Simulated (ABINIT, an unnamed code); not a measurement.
# How the form of the self-energy moves the gap of Rb2SiF6 (Fm-3m), part 2 of 2

How much does the gap of Rb2SiF6 (Fm-3m) depend on the approximation to the self-energy?

ABINIT 10.8.3; LDA and many-body steps on it, plane waves. Known limits of the many-body steps: not at the basis limit; no spin-orbit coupling; coarse k mesh.

So far. Step 5 (G0W0, von der Linden-Horsch plasmon pole): Against G0W0 in ABINIT (2×2×2 mesh, 128 bands, screening to 114.3 eV, Godby-Needs plasmon pole), the gap moves by +0.154 eV. Step 6 (G0W0, Hybertsen-Louie plasmon pole): Against G0W0 in ABINIT (2×2×2 mesh, 128 bands, screening to 114.3 eV, Godby-Needs plasmon pole), the gap moves by +0.614 eV.

## (7) One-shot Hartree-Fock

This step: one-shot Hartree-Fock on LDA, plane waves, norm-conserving pseudopotentials.

File run.abi:

```
acell 3*1.0 Angstrom
rprim 
  -0.000000000000 4.176641685600 4.176641685600
  4.176641685600 -0.000000000000 4.176641685600
  4.176641685600 4.176641685600 -0.000000000000
ntypat 3
znucl 37 14 9
natom 9
typat 1 1 2 3 3 3 3 3 3
xred 
  0.750000000000 0.750000000000 0.750000000000
  0.250000000000 0.250000000000 0.250000000000
  0.000000000000 0.000000000000 0.000000000000
  0.796226170000 0.203773830000 0.796226170000
  0.203773830000 0.203773830000 0.796226170000
  0.796226170000 0.796226170000 0.203773830000
  0.203773830000 0.796226170000 0.203773830000
  0.203773830000 0.796226170000 0.796226170000
  0.796226170000 0.203773830000 0.203773830000
pp_dirpath "pseudos"
pseudos "Rb.upf, Si.upf, F.upf"
ecut 36
ngkpt 2 2 2
nshiftk 1
shiftk 0 0 0
kptopt 1
chksymbreak 0
istwfk *1
occopt 1
irdwfk 1
optdriver 4
nband 36
gwcalctyp 5
ecutsigx 36
symsigma 1
nkptgw 1
kptgw 
  0.0000000000 0.0000000000 0.0000000000
bdgw 
  30 35
ixc_sigma 40
fftgw 31
indata_prefix "in"
outdata_prefix "out"
tmpdata_prefix "tmp"
```

Started as:

```
$ OMP_NUM_THREADS=1 mpirun -n 4 abinit run.abi > log
```

Numbers of over 12 decimals in the logs are rounded to 6 here.

Log:

```text
.Version 10.8.3 of ABINIT. v10.8.2 released Aug 2026.

 Symmetries : space group Fm -3 m (#225); Bravais cF (face-center cubic)
[... echo of the input left out ...]
== DATASET  1 ==================================================================
-   mpi_nproc: 4, omp_nthreads: 1 (-1 if OMP is not activated)

--- !DatasetInfo
iteration_state: {dtset: 1, }
dimensions: {natom: 9, nkpt: 3, mband: 36, nsppol: 1, nspinor: 1, nspden: 1, mpw: 10190, }
cutoff_energies: {ecut:  36.0, pawecutdg:  -1.0, }
[...]
33   4.896  -9.567  -4.782   0.000   1.000   0.000  -4.782   4.785   9.681
       34   7.486  -9.033  -3.872   0.000   1.000   0.000  -3.872   5.161  12.647
       35   7.486  -9.033  -3.872   0.000   1.000   0.000  -3.872   5.161  12.647

== END DATASET(S) ==============================================================
================================================================================

 -outvars: echo values of variables after computation  --------
           etotal      0.0000000000E+00
            nband          36
             nkpt           3
          spgroup         225
 [... the other variables as echoed above ...]

 Calculation completed.
```

This step gave:

```
quasiparticle gap on the points computed              : 19.47 eV
starting gap on the mesh                              : 7.149 eV
k of the valence top                                  : 0, 0, 0
k of the conduction bottom                            : 0, 0, 0
least direct quasiparticle gap on the computed points : 19.47 eV
```

Against G0W0 in ABINIT (2×2×2 mesh, 128 bands, screening to 114.3 eV, Godby-Needs plasmon pole), the gap moves by +8.061 eV.

## (8) Screening, 2×2×2 mesh, 128 bands, screening to 114.3 eV

This step: RPA screening on LDA, plane waves, norm-conserving pseudopotentials.

Edit run.abi of step 7 so:

```diff
@@ -30,14 +30,14 @@
 irdwfk 1
-optdriver 4
-nband 36
-gwcalctyp 5
-ecutsigx 36
-symsigma 1
-nkptgw 1
-kptgw 
-  0.0000000000 0.0000000000 0.0000000000
-bdgw 
-  30 35
-ixc_sigma 40
-fftgw 31
+optdriver 3
+nband 128
+ecuteps 4.2
+inclvkb 2
+awtr 1
+symchi 1
+gwcalctyp 2
+nfreqre 16
+freqremax 40 eV
+nfreqim 8
+spmeth 1
+nomegasf 120
 indata_prefix "in"
```

Log:

```text
.Version 10.8.3 of ABINIT. v10.8.2 released Aug 2026.

 Symmetries : space group Fm -3 m (#225); Bravais cF (face-center cubic)
[... echo of the input left out ...]
== DATASET  1 ==================================================================
-   mpi_nproc: 4, omp_nthreads: 1 (-1 if OMP is not activated)

--- !DatasetInfo
iteration_state: {dtset: 1, }
dimensions: {natom: 9, nkpt: 3, mband: 128, nsppol: 1, nspinor: 1, nspden: 1, mpw: 10190, }
cutoff_energies: {ecut:  36.0, pawecutdg:  -1.0, }
electrons: {nelect:   6.40000000E+01, charge:   0.00000000E+00, occopt:   1.00000000E+00, tsmear:   1.00000000E-02, }

 SCREENING: Calculation of the susceptibility and dielectric matrices

 Based on a program developped by R.W. Godby, V. Olevano, G. Onida, and L. Reining.
 Incorporated in ABINIT by V. Olevano, G.-M. Rignanese, and M. Torrent.
.Using double precision arithmetic ; gwpc =  8

[... cell and pseudopotentials left out ...]
--------------------------------------------------------------------------------

 ==== K-mesh for the wavefunctions ====
 Number of points in the irreducible wedge :     3
[... list of points left out ...]
 Together with 48 symmetry operations and time-reversal symmetry
 yields     8 points in the full Brillouin Zone.

 ==== Q-mesh for the screening function ====
 Number of points in the irreducible wedge :     3
[... list of points left out ...]
 Together with 48 symmetry operations and time-reversal symmetry
 yields     8 points in the full Brillouin Zone.

 setmesh: FFT mesh size selected  =    45x   45x   45
          total number of points  =        91125

 vcoul_init : cutoff-mode = AUXILIARY_FUNCTION
 q-points for optical limit:   1
     1)      0.000010    0.000020    0.000030

- screening: taking advantage of time-reversal symmetry
- Maximum band index for partially occupied states nbvw = 32
- Remaining bands to be divided among processors   nbcw = 96
- Number of bands treated by each node ~24

 Number of electrons calculated from density =   64.0000; Expected =   64.0000
 average of density, n =  0.065084
 r_s =    1.5422
 omega_plasma =   24.6089 [eV]

 calculating chi0 at frequencies [eV] :
  1    0.000000E+00    0.000000E+00
  2    2.666667E+00    0.000000E+00
  3    5.333333E+00    0.000000E+00
[...]
23    0.000000E+00    6.267448E+01
 24    0.000000E+00    8.824635E+01

--------------------------------------------------------------------------------
  q-point number  1        q = ( 0.000000, 0.000000, 0.000000) [r.l.u.]
--------------------------------------------------------------------------------
[... chi0 elements left out ...]
  [... further frequencies ...]

 No. of calculated frequencies >  15, stop printing
 For q-point:  0.000010 0.000020 0.000030
  dielectric constant =   1.9143
  dielectric constant without local fields =   2.1132

  Average fulfillment of the sum rule on Im[epsilon] for q-point    1 :     42.46  [%]
[... wings left out ...]
  q-point number  2        q = ( 0.500000, 0.000000, 0.000000) [r.l.u.]
--------------------------------------------------------------------------------
[... chi0 elements left out ...]
  [... further frequencies ...]

 No. of calculated frequencies >  15, stop printing
  Average fulfillment of the sum rule on Im[epsilon] for q-point    2 :     48.29  [%]

 [... 1 further q-points ...]
```

This step gave:

```yaml
eps_infinity_with_local_fields_on_this_mesh_along_the_program_s_q_direction: 1.914
the_same_without_local_fields: 2.113
plasma_frequency: 24.61 eV
plane_waves_in_the_screening_matrix: 411
```

## (9) G0W0, contour deformation

This step: G0W0 on LDA, plane waves, norm-conserving pseudopotentials.

Edit run.abi of step 8 so:

```diff
@@ -30,14 +30,14 @@
 irdwfk 1
-optdriver 3
+optdriver 4
 nband 128
+gwcalctyp 2
+ecutsigx 36
+symsigma 1
+nkptgw 1
+kptgw 
+  0.0000000000 0.0000000000 0.0000000000
+bdgw 
+  30 35
 ecuteps 4.2
-inclvkb 2
-awtr 1
-symchi 1
-gwcalctyp 2
-nfreqre 16
-freqremax 40 eV
-nfreqim 8
-spmeth 1
-nomegasf 120
+irdscr 1
 indata_prefix "in"
```

Log:

```text
.Version 10.8.3 of ABINIT. v10.8.2 released Aug 2026.

 Symmetries : space group Fm -3 m (#225); Bravais cF (face-center cubic)
[... echo of the input left out ...]
== DATASET  1 ==================================================================
-   mpi_nproc: 4, omp_nthreads: 1 (-1 if OMP is not activated)

--- !DatasetInfo
iteration_state: {dtset: 1, }
dimensions: {natom: 9, nkpt: 3, mband: 128, nsppol: 1, nspinor: 1, nspden: 1, mpw: 10190, }
cutoff_energies: {ecut:  36.0, pawecutdg:  -1.0, }
[...]
31  -2.253 -22.863 -30.402   4.986   0.820  -0.219 -24.957  -2.094  -4.347
[...]
35   7.486  -9.033  -3.872  -2.332   0.904  -0.106  -6.476   2.557  10.043
       35   0.000   0.000   0.000  -0.000   0.000   0.000  -0.000  -0.000  -0.000

== END DATASET(S) ==============================================================
================================================================================

 -outvars: echo values of variables after computation  --------
           etotal      0.0000000000E+00
            nband         128
             nkpt           3
          spgroup         225
 [... the other variables as echoed above ...]

 Calculation completed.
```

Numbers from this step:

- G0W0 gap on the points computed: 11.4 eV
- starting gap on the mesh: 7.149 eV
- k of the valence top: 0, 0, 0
- k of the conduction bottom: 0, 0, 0
- least direct G0W0 gap on the computed points: 11.4 eV

Against G0W0 in ABINIT (2×2×2 mesh, 128 bands, screening to 114.3 eV, Godby-Needs plasmon pole), the gap moves by −0.011 eV.

## (10) Side by side

```csv
run,mesh,bands,screening cutoff (eV),DFT gap (eV),gap on the mesh (eV),direct (eV),ε∞ used
"G0W0, Godby-Needs plasmon pole",2×2×2,128,114.3,7.149,11.411,11.411,1.91
"G0W0, von der Linden-Horsch plasmon pole",2×2×2,128,114.3,7.149,11.565,11.565,1.91
"G0W0, Hybertsen-Louie plasmon pole",2×2×2,128,114.3,7.149,12.025,12.025,1.91
one-shot Hartree-Fock,2×2×2,-,-,7.149,19.472,19.472,-
"G0W0, contour deformation",2×2×2,128,114.3,7.149,11.400,11.400,1.91
```

## (11) Summary of results

```json
{"G0W0, Godby-Needs plasmon pole": "11.411 eV", "G0W0, von der Linden-Horsch plasmon pole": "11.565 eV", "G0W0, Hybertsen-Louie plasmon pole": "12.025 eV", "one-shot Hartree-Fock": "19.472 eV", "G0W0, contour deformation": "11.400 eV", "known limits": "not at the basis limit; no spin-orbit coupling; coarse k mesh"}
```

G0W0, von der Linden-Horsch plasmon pole: +0.154 eV against G0W0, Godby-Needs plasmon pole. G0W0, Hybertsen-Louie plasmon pole: +0.614 eV against G0W0, Godby-Needs plasmon pole. One-shot Hartree-Fock: +8.061 eV against G0W0, Godby-Needs plasmon pole. G0W0, contour deformation: −0.011 eV against G0W0, Godby-Needs plasmon pole. Bare exchange alone opens the gap to 19.47 eV; against G0W0, correlation takes back 8.06 eV. Bands and cutoff are finite, so the gap is not at the basis limit. The miss can reach some tenths of an eV and take either sign; the mesh is an error of its own. In the G0W0 runs levels were corrected at 1 k point alone, so a gap called «on the mesh» is the least over those, and an edge elsewhere would be missed. The 2×2×2 mesh is coarse for this cell, which bears on the long-range parts of exchange and screening. The many-body steps are scalar-relativistic: spin-orbit coupling is not in them.

[Paths, hosts, dates, memory and timing lines, banners, echoed tables and standing remarks are left out of the program output.]

[Logs are printed without paths, hosts, clocks, repeated set-up lines and the standing remarks that a program may print on its own settings, such as how far it seeks lower states.]

[Runs of the session that timed out or met a known fault of the program may be left out.]

[Hosts, paths, dates, database ids (printed as entryN), source tags and the programs' standing remarks are cut or masked in the printed files.]

[G0W0 gaps are taken among the corrected bands and points alone; a level outside them can change the order at an edge.]

[Where the unnamed code stands beside ABINIT at settings called matched, ABINIT's density can come from a denser mesh and the files from another edition; pairs whose starting gaps differed by over 0.03 eV were left out, so agreement reads better than it is.]
